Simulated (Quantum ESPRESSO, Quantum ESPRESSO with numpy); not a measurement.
# GaP under biaxial strain, [001] free, part 3 of 3

How do the gap, the valleys and the masses of GaP change in a film strained to its substrate, grown along [001]? The cell was relaxed beforehand at this level; its volume lies 4.4 % under that of the starting entry.

Quantum ESPRESSO 7.5; DFT PBEsol, scalar-relativistic, plane waves, GBRV ultrasoft pseudopotentials.

So far, gap (eV): step 4 (band edges, strain +0 %) 0.687; step 8 (strain 0.005) 0.739; step 10 (strain -0.01) 0.573; step 12 (strain 0.01) 0.788; step 14 (strain -0.015) 0.510.

**16. Band edges, strain +1.5 %**

Input file bands.in:

```
&control
  verbosity = 'high'
   calculation = 'bands'
   prefix = 'x'
   outdir = './tmp'
   pseudo_dir = './pseudo'
/
&system
  nbnd = 34
   ibrav = 0
   nat = 4
   ntyp = 2
   ecutwfc = 45.0
   ecutrho = 270.0
   occupations = 'smearing'
   smearing = 'gaussian'
   degauss = 0.001
/
&electrons
  diago_full_acc = .true.
  diago_thr_init = 1.0d-9
   conv_thr = 1.0d-10
   mixing_beta = 0.7
   electron_maxstep = 100
/
ATOMIC_SPECIES
 Ga     69.7230  Ga.upf
 P      30.9738  P.upf
CELL_PARAMETERS angstrom
     1.941492877    1.120921269    6.312948134
    -1.941492877    1.120921269    6.312948134
     0.000000000   -2.241843036    6.312948049
ATOMIC_POSITIONS crystal
 Ga     0.435391594   0.435391594   0.435391594
 Ga     0.564608406   0.564608406   0.564608406
 P      0.058244633   0.058244633   0.058244633
 P      0.941755367   0.941755367   0.941755367
K_POINTS crystal
 159
   0.000000000  0.500000000  0.500000000 1
   0.012359928  0.487640072  0.500000000 1
   0.007136006  0.507136006  0.485727984 1
   0.040189476  0.540189476  0.540189475 1
   0.013785707  0.496306130  0.489908161 1
   0.003693870  0.486214293  0.510091839 1
   0.037158040  0.519678462  0.528418251 1
  -0.019678462  0.462841960  0.471581749 1
      [... 151 more points cut here ...]
```

Launch:

```sh
$ OMP_NUM_THREADS=1 mpirun -n 4 pw.x -nk 4 -in bands.in > bands.out
```

Output:

```text
[banner, memory and clock lines left out]
Program PWSCF v.7.5

     Atomic positions and unit cell read from directory:
     ./tmp/x.save/

     Message from routine setup:
     using ibrav=0 with symmetry is DISCOURAGED, use correct ibrav instead

     G-vector sticks info

     bravais-lattice index     =            0
     lattice parameter (alat)  =      12.6596  a.u.
     unit-cell volume          =     556.2769 (a.u.)^3
     number of atoms/cell      =            4
     number of atomic types    =            2
     number of electrons       =        48.00
[...]
k =-0.8200-0.4980 0.3537 (  2836 PWs)   bands (ev):

[...]
18.0513  18.3337

          k =-0.8626-0.4554 0.3537 (  2832 PWs)   bands (ev):

[...]
18.1289  18.3011

          k =-0.8626-0.4980 0.3964 (  2844 PWs)   bands (ev):

[...]
17.9410  18.4828

     [... levels at further points cut ...]
          k = 0.0185-0.0185-0.0185 (  2832 PWs)   bands (ev):

[...]
-5.5173  -2.7085   0.4714   5.8335   5.8479   7.5824   7.6618   7.6785
     8.6654   9.4713  10.4438  11.2782  11.2954  11.9879  11.9963  15.6246
    15.9267  16.5548

     XML data file, pseudopotentials, collected wavefunctions
```

Elapsed: 2 min, on 4 MPI ranks of Arm Neoverse V2, shared host; peak memory 0.17 GiB.

Principal masses from central differences at 0.008 and 0.03 1/Å; none where several bands meet, where no mass tensor could be fitted or where the gap at the point is too small for a parabola; 0.04 and 0.08 1/Å away from Γ, extrapolated to zero step, since the plane-wave count jumps with k. Band extrema:

```tsv
band	point	k1	k2	k3	valleys in the zone	degeneracy	E - E_VBM (eV)	direct gap there (eV)	m1 (m_e)	m2 (m_e)	m3 (m_e)	DOS mass of one valley (m_e)	conductivity mass (m_e)	non-parabolicity (1/eV)
conduction	F	0	0.5	0.5	3	1	0.833	1.238	0.2	0.291	0.497	0.307	0.287	-
conduction	Γ-T	-0.1444	-0.1444	-0.1444	2	1	0.9383	0.9934	0.148	0.148	2.65	0.387	0.216	-
valence	Γ	0	0	0	1	2	0	0.966	-	-	-	-	-	-
```

The gap is 0.833 eV, +146 meV against the first member of the series.

**17. The series**

This step: DFT PBEsol, scalar-relativistic, plane waves, GBRV ultrasoft pseudopotentials (Quantum ESPRESSO with numpy post-processing).

In-plane strain imposed, axis 001 free; members that ran out of time are missing. Series, by row:

```tsv
imposed strain	strain of the first free axis	strain of the second free axis	pressure (GPa)	volume (Å³/atom)	gap (eV)	VBM	CBM	electron conductivity mass (m_e)	hole conductivity mass (m_e)	next valence level below the top (eV)	next conduction valley above the bottom (eV)
-0.015	0.00482	-	1.98	19.6	0.5102	Γ	F (0,0.5,0.5)	0.256	0.447	-	0.8219
-0.01	0.00304	-	1.28	19.77	0.573	Γ	F (0,0.5,0.5)	0.259	0.452	-	0.6928
-0.005	0.00134	-	0.6	19.93	0.6321	Γ	F (0,0.5,0.5)	0.263	0.459	-	0.5676
0	-3.50e-4	-	-0.05	20.1	0.6868	Γ	F (0,-0.5,0.5)	0.267	0.469	-	0.4472
0.005	-0.00201	-	-0.67	20.27	0.7389	Γ	F (0,0.5,0.5)	0.272	0.48	-	0.3299
0.01	-0.00359	-	-1.27	20.44	0.7878	Γ	F (0,0.5,0.5)	0.279	0.496	-	0.2154
0.015	-0.00515	-	-1.83	20.61	0.833	Γ	F (0,0.5,0.5)	0.287	0.514	0.0821	0.1053
```

**18. Cell, strain -2 %**

A run of this session that gave no result, listed at the end.

This step: DFT PBEsol, scalar-relativistic, plane waves, GBRV ultrasoft pseudopotentials (Quantum ESPRESSO 7.5).

The cell differs from the one that the last finished run ended in (a 6.699 → 6.746 Å, b 6.699 → 6.746 Å, c 6.699 → 6.746 Å, α 33.7 → 32.3°, β 33.7 → 32.3°, γ 33.7 → 32.3°).

Input file relax.in:

```
&control
   calculation = 'relax'
   prefix = 'x'
   outdir = './tmp'
   pseudo_dir = './pseudo'
   tprnfor = .true.
   tstress = .true.
   forc_conv_thr = 1.5d-04
   etot_conv_thr = 1.0d-06
   nstep = 40
/
&system
   ibrav = 0
   nat = 4
   ntyp = 2
   ecutwfc = 45.0
   ecutrho = 270.0
   occupations = 'smearing'
   smearing = 'gaussian'
   degauss = 0.001
/
&electrons
   conv_thr = 1.0d-10
   mixing_beta = 0.7
   electron_maxstep = 100
/
&ions
/
ATOMIC_SPECIES
 Ga     69.7230  Ga.upf
 P      30.9738  P.upf
CELL_PARAMETERS angstrom
     1.874544847    1.082268811    6.389204824
    -1.874544847    1.082268811    6.389204824
     0.000000000   -2.164538104    6.389204738
ATOMIC_POSITIONS crystal
 Ga     0.435780414   0.435780414   0.435780414
 Ga     0.564219586   0.564219586   0.564219586
 P      0.057834394   0.057834394   0.057834394
 P      0.942165606   0.942165606   0.942165606
K_POINTS automatic
 6 6 6 0 0 0
```

Launch:

```sh
$ OMP_NUM_THREADS=1 mpirun -n 4 pw.x -nk 4 -in relax.in > relax.out
```

Output:

```text
[banner, memory and clock lines left out]
Program PWSCF v.7.5

     Message from routine setup:
     using ibrav=0 with symmetry is DISCOURAGED, use correct ibrav instead

     G-vector sticks info

     bravais-lattice index     =            0
     lattice parameter (alat)  =      12.7479  a.u.
     unit-cell volume          =     524.8385 (a.u.)^3
     number of atoms/cell      =            4
     number of atomic types    =            2
     number of electrons       =        48.00
     number of Kohn-Sham states=           29
     kinetic-energy cutoff     =      45.0000  Ry
     charge density cutoff     =     270.0000  Ry
     scf convergence threshold =      1.0E-10
     mixing beta               =       0.7000
     number of iterations used =            8  plain     mixing
     energy convergence thresh.=      1.0E-06
     force convergence thresh. =      1.5E-04
     Exchange-correlation= SLA  PW   PSX  PSC
                           (   1   4  10   8   0   0   0)
     nstep                     =           40

     celldm(1)=  12.747903  celldm(2)=   0.000000  celldm(3)=   0.000000
     celldm(4)=   0.000000  celldm(5)=   0.000000  celldm(6)=   0.000000

     crystal axes: (cart. coord. in units of alat)
               a(1) = (   0.277879   0.160434   0.947124 )
               a(2) = (  -0.277879   0.160434   0.947124 )
               a(3) = (   0.000000  -0.320867   0.947124 )

     reciprocal axes: (cart. coord. in units 2 pi/alat)
               b(1) = (  1.799343  1.038851  0.351943 )
               b(2) = ( -1.799343  1.038851  0.351943 )
               b(3) = (  0.000000 -2.077703  0.351943 )

     PseudoPot. # 1 for Ga read from file:
     ./pseudo/Ga.upf
     Pseudo is Ultrasoft + core correction, Zval = 19.0
     Using radial grid of  871 points,  6 beta functions with:
                l(1) =   0
                l(2) =   0
                l(3) =   1
[...]
Q(r) pseudized with  8 coefficients,  rinner =    1.250   1.250   1.250
                                                       1.250   1.250

     PseudoPot. # 2 for P  read from file:
     ./pseudo/P.upf
     Pseudo is Ultrasoft + core correction, Zval =  5.0
     Using radial grid of  903 points,  6 beta functions with:
[...]
l(5) =   2
                l(6) =   2
     Q(r) pseudized with  8 coefficients,  rinner =    1.300   1.300   1.300
                                                       1.300   1.300

     atomic species   valence    mass     pseudopotential
     Ga               19.00    69.72300     Ga( 1.00)
     P                 5.00    30.97380     P ( 1.00)

     12 Sym. Ops., with inversion, found

   Cartesian axes

     site n.     atom                  positions (alat units)
[...]
k =-0.0000-0.0000 0.3519 (  2660 PWs)   bands (ev):

[...]
k =-0.0000 1.7314 0.0587 (  2683 PWs)   bands (ev):

[...]
k =-0.0000 1.3851 0.1173 (  2675 PWs)   bands (ev):

[...]
k = 1.4995 0.5194-0.1760 (  2672 PWs)   bands (ev):

[...]
10.6460  11.1859  12.4426  12.9272  13.7620

          k = 0.0000 0.0000-0.5279 (  2630 PWs)   bands (ev):

[...]
-6.1981  -6.1844  -6.1844  -6.1156  -6.1156  -6.0197  -5.9755  -5.9755
    -4.8614  -3.2277   3.0242   4.4486   6.8787   6.8787   8.3347   8.3347
    10.0352  11.3019  12.4448  12.4448  13.6283

     the Fermi energy is     8.8872 ev

!    total energy              =    -861.02014685 Ry
[...]
smearing contrib. (-TS)   =      -0.00000000 Ry
     internal energy E=F+TS    =    -861.02014685 Ry

     The total energy is F=E-TS. E is the sum of the following terms:
     one-electron contribution =    -805.51448852 Ry
     hartree contribution      =     420.23915190 Ry
     xc contribution           =    -107.87214988 Ry
     ewald contribution        =    -367.87266035 Ry

     convergence has been achieved in   6 iterations

     Forces acting on atoms (cartesian axes, Ry/au):

[...]
atom    3 type  2   force =    -0.00000000   -0.00000000    0.00035310
     atom    4 type  2   force =     0.00000000    0.00000000   -0.00035310

     Total force =     0.000748     Total SCF correction =     0.000012

     Computing stress (Cartesian axis) and pressure

          total   stress  (Ry/bohr**3)                   (kbar)     P=       26.97
[...]
-0.00000000   0.00027550   0.00000000           -0.00       40.53        0.00
  -0.00000000   0.00000000  -0.00000107           -0.00        0.00       -0.16

     Energy error            =      1.2E-06 Ry
     Gradient error          =      3.9E-04 Ry/Bohr

     number of scf cycles    =   4
     number of bfgs steps    =   3

     energy             old  =    -861.0201456107 Ry
     energy             new  =    -861.0201468535 Ry

     CASE: energy            _new < energy            _old

     new trust radius        =       0.0009693837 bohr
     new conv_thr            =            1.2E-12 Ry

ATOMIC_POSITIONS (crystal)
[...]
P                0.0572534037        0.0572534037        0.0572534037
P                0.9427465963        0.9427465963        0.9427465963

     Writing config-only to output data dir ./tmp/x.save/ :
     XML data file
     NEW-OLD atomic charge density approx. for the potential

     per-process dynamical memory:    85.0 Mb

     Self-consistent Calculation

[...]
Threshold (ethr) on eigenvalues was too large:
     Diagonalizing with lowered threshold

[...]
ethr =  2.51E-09,  avg # of iterations =  2.8

     total energy              =    -861.02014759 Ry
     estimated scf accuracy    <          5.3E-09 Ry

     iteration #  4     ecut=    45.00 Ry     beta= 0.70
     Davidson diagonalization with overlap
     ethr =  1.10E-11,  avg # of iterations =  6.8

     total energy              =    -861.02014760 Ry
     estimated scf accuracy    <          3.0E-09 Ry

     iteration #  5     ecut=    45.00 Ry     beta= 0.70
     Davidson diagonalization with overlap
```

Run time: 2.1 min. Hardware: 4 MPI ranks; peak memory 0.17 GiB.

The run was cut off at the time limit before the relaxation met all its tests.

**19. Cell, strain +2 %**

A run of this session that gave no result, listed at the end.

The cell differs from the one that the last finished run ended in (α 33.7 → 33.9°, β 33.7 → 33.9°, γ 33.7 → 33.9°; other edges change by under 0.2 %).

relax.in, as its differences from that of step 18:

```diff
@@ -32,5 +32,5 @@
 CELL_PARAMETERS angstrom
-     1.874544847    1.082268811    6.389204824
-    -1.874544847    1.082268811    6.389204824
-     0.000000000   -2.164538104    6.389204738
+     1.951056881    1.126443048    6.302054321
+    -1.951056881    1.126443048    6.302054321
+     0.000000000   -2.252886598    6.302054236
 ATOMIC_POSITIONS crystal
```

Output:

```text
[banner, memory and clock lines left out]
Program PWSCF v.7.5

     Message from routine setup:
     using ibrav=0 with symmetry is DISCOURAGED, use correct ibrav instead

     G-vector sticks info

     bravais-lattice index     =            0
     lattice parameter (alat)  =      12.6473  a.u.
     unit-cell volume          =     560.8016 (a.u.)^3
     number of atoms/cell      =            4
     number of atomic types    =            2
     number of electrons       =        48.00
     number of Kohn-Sham states=           29
     kinetic-energy cutoff     =      45.0000  Ry
     charge density cutoff     =     270.0000  Ry
     scf convergence threshold =      1.0E-10
     mixing beta               =       0.7000
     number of iterations used =            8  plain     mixing
     energy convergence thresh.=      1.0E-06
     force convergence thresh. =      1.5E-04
     Exchange-correlation= SLA  PW   PSX  PSC
                           (   1   4  10   8   0   0   0)
     nstep                     =           40

     celldm(1)=  12.647250  celldm(2)=   0.000000  celldm(3)=   0.000000
     celldm(4)=   0.000000  celldm(5)=   0.000000  celldm(6)=   0.000000

     crystal axes: (cart. coord. in units of alat)
               a(1) = (   0.291523   0.168311   0.941640 )
               a(2) = (  -0.291523   0.168311   0.941640 )
               a(3) = (   0.000000  -0.336622   0.941640 )

     reciprocal axes: (cart. coord. in units 2 pi/alat)
               b(1) = (  1.715131  0.990231  0.353992 )
               b(2) = ( -1.715131  0.990231  0.353992 )
               b(3) = (  0.000000 -1.980463  0.353992 )

     PseudoPot. # 1 for Ga read from file:
     ./pseudo/Ga.upf
     Pseudo is Ultrasoft + core correction, Zval = 19.0
     Using radial grid of  871 points,  6 beta functions with:
                l(1) =   0
                l(2) =   0
                l(3) =   1
[...]
Q(r) pseudized with  8 coefficients,  rinner =    1.250   1.250   1.250
                                                       1.250   1.250

     PseudoPot. # 2 for P  read from file:
     ./pseudo/P.upf
     Pseudo is Ultrasoft + core correction, Zval =  5.0
     Using radial grid of  903 points,  6 beta functions with:
[...]
l(5) =   2
                l(6) =   2
     Q(r) pseudized with  8 coefficients,  rinner =    1.300   1.300   1.300
                                                       1.300   1.300

     atomic species   valence    mass     pseudopotential
     Ga               19.00    69.72300     Ga( 1.00)
     P                 5.00    30.97380     P ( 1.00)

     12 Sym. Ops., with inversion, found

   Cartesian axes

     site n.     atom                  positions (alat units)
[...]
k = 0.0000 1.6504 0.0590 (  2840 PWs)   bands (ev):

[...]
k = 0.0000 1.3203 0.1180 (  2860 PWs)   bands (ev):

[...]
k = 1.4293 0.8252-0.2360 (  2833 PWs)   bands (ev):

[...]
k = 1.4293 0.4951-0.1770 (  2854 PWs)   bands (ev):

[...]
9.7021  10.4042  10.9916  11.8021  12.6517

          k =-0.0000 0.0000-0.5310 (  2804 PWs)   bands (ev):

[...]
-6.9547  -6.9373  -6.9373  -6.8835  -6.8835  -6.7584  -6.7474  -6.7474
    -5.2979  -3.5690   2.6500   3.9807   5.8312   5.8312   7.2825   7.2825
     8.4844   9.7783  11.3302  11.3302  12.5932

     the Fermi energy is     7.7731 ev

!    total energy              =    -861.02135577 Ry
[...]
smearing contrib. (-TS)   =      -0.00000000 Ry
     internal energy E=F+TS    =    -861.02135577 Ry

     The total energy is F=E-TS. E is the sum of the following terms:
     one-electron contribution =    -818.16569661 Ry
     hartree contribution      =     425.18066739 Ry
     xc contribution           =    -107.73169239 Ry
     ewald contribution        =    -360.30463417 Ry

     convergence has been achieved in   8 iterations

     Forces acting on atoms (cartesian axes, Ry/au):

[...]
atom    3 type  2   force =    -0.00000000    0.00000000   -0.00021875
     atom    4 type  2   force =     0.00000000   -0.00000000    0.00021875

     Total force =     0.000939     Total SCF correction =     0.000012

     Computing stress (Cartesian axis) and pressure

          total   stress  (Ry/bohr**3)                   (kbar)     P=      -23.57
[...]
-0.00000000  -0.00024168  -0.00000000           -0.00      -35.55       -0.00
  -0.00000000  -0.00000000   0.00000268           -0.00       -0.00        0.39

     Energy error            =      8.2E-05 Ry
     Gradient error          =      6.3E-04 Ry/Bohr

     number of scf cycles    =   3
     number of bfgs steps    =   2

     energy             old  =    -861.0212733742 Ry
     energy             new  =    -861.0213557718 Ry

     CASE: energy            _new < energy            _old

     new trust radius        =       0.0008608931 bohr
     new conv_thr            =            4.2E-12 Ry

ATOMIC_POSITIONS (crystal)
[...]
P                0.0583910744        0.0583910744        0.0583910744
P                0.9416089256        0.9416089256        0.9416089256

     Writing config-only to output data dir ./tmp/x.save/ :
     XML data file
     NEW-OLD atomic charge density approx. for the potential

     per-process dynamical memory:   120.0 Mb

     Self-consistent Calculation

[...]
Threshold (ethr) on eigenvalues was too large:
     Diagonalizing with lowered threshold

[...]
ethr =  6.83E-10,  avg # of iterations =  3.0

     total energy              =    -861.02135645 Ry
     estimated scf accuracy    <       0.00000073 Ry

     iteration #  3     ecut=    45.00 Ry     beta= 0.70
     Davidson diagonalization with overlap
     ethr =  6.83E-10,  avg # of iterations =  2.4

     total energy              =    -861.02135658 Ry
     estimated scf accuracy    <          1.7E-09 Ry

     iteration #  4     ecut=    45.00 Ry     beta= 0.70
     Davidson diagonalization with overlap
```

The job ended after 1.8 min (4 MPI ranks; peak memory 0.17 GiB).

The run was cut off at the time limit before the relaxation met all its tests.

**20. Outcome**

- strain -1.5 %: gap 0.510 eV, electron conductivity mass 0.256 mₑ
- strain -1 %: gap 0.573 eV, electron conductivity mass 0.259 mₑ
- strain -0.5 %: gap 0.632 eV, electron conductivity mass 0.263 mₑ
- strain +0 %: gap 0.687 eV, electron conductivity mass 0.267 mₑ
- strain +0.5 %: gap 0.739 eV, electron conductivity mass 0.272 mₑ
- strain +1 %: gap 0.788 eV, electron conductivity mass 0.279 mₑ
- strain +1.5 %: gap 0.833 eV, electron conductivity mass 0.287 mₑ

**Reading.** Under compression the gap changes by -118 meV for each per cent of compression (line through 4 points, worst residual 2 meV). Under tension the gap changes by +98 meV for each per cent of tension (line through 4 points, worst residual 2 meV). At small strain the free axis responds with -0.33 times the imposed strain, which is −2C13/C33 for this axis. The structure type is kept, and no dislocations or phase changes relieve the strain. Valleys keep the names that they have in the unstrained crystal. The electron mass in the table averages three directions; which valleys are lowest decides the masses in and across the plane. Masses in the series are curvatures where the edge is a single band and thermal averages where it is degenerate or crowded, so they are not all alike in kind. Semilocal functionals usually give gaps that are too small, and light masses that are too light along with them. Spin–orbit coupling is left out, which can shift and split bands of the heavier elements.

[Launcher and loader lines and one remark on files are left out of these logs.]

[Logs are printed without paths, hosts, clocks, repeated set-up lines and the standing remarks that a program may print on its own settings, such as how far it seeks lower states.]

[Hosts, paths, dates, database ids (printed as entryN), source tags and the programs' standing remarks are cut or masked in the printed files.]
